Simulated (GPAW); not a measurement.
Planning a run of GPAW 26.7.0 on CdTe (P6_3mc). The input:

```python
import json
import numpy as np
from gpaw.mpi import world
from gpaw import GPAW

calc = GPAW('gs.gpw').fixed_density(kpts={'size': (3, 3, 2), 'gamma': True},
    parallel={'domain': 1, 'band': 1},
    txt='nscf.txt')
calc.diagonalize_full_hamiltonian(nbands=330)
calc.write('full.gpw', mode='all')
res = {}
kpts = calc.get_ibz_k_points()
res['kpts'] = kpts
res['eigenvalues'] = [calc.get_eigenvalues(kpt=k) for k in range(len(kpts))]
res['n_electrons'] = calc.get_number_of_electrons()

if world.rank == 0:
    with open('result.json', 'w') as f:
        json.dump(res, f, default=lambda x: x.tolist())
```

```sh
mpirun -n 4 gpaw python run.py
```

The stored states that it reads are on a 3×3×2 mesh. It takes space group P6_3mc (No. 186, hexagonal). Conventional cell: a = 4.633 Å, b = 4.633 Å, c = 7.602 Å, α = 90.00°, β = 90.00°, γ = 120.00°. Nearest to Cd lie 4 Te at 2.84 to 2.85 Å. Nearest to Te lie 4 Cd at 2.84 to 2.85 Å. Farther neighbours and most contacts between anions are not listed.

**Question.** How long will it take on 4 MPI ranks of AMD EPYC 9R14 (Zen 4), shared host, and how much memory?

It took 28 s; on shared hardware allow 14 s to 57 s. Peak host memory was 3.1 GiB.

[Paths, hosts, dates, memory and timing lines, banners, echoed tables and standing remarks are left out of the program output.]

[Logs are printed without paths, hosts, clocks, repeated set-up lines and the standing remarks that a program may print on its own settings, such as how far it seeks lower states.]

[Runs of the session that timed out or met a known fault of the program may be left out.]

[Hosts, paths, dates, database ids (printed as entryN), source tags and the programs' standing remarks are cut or masked in the printed files.]
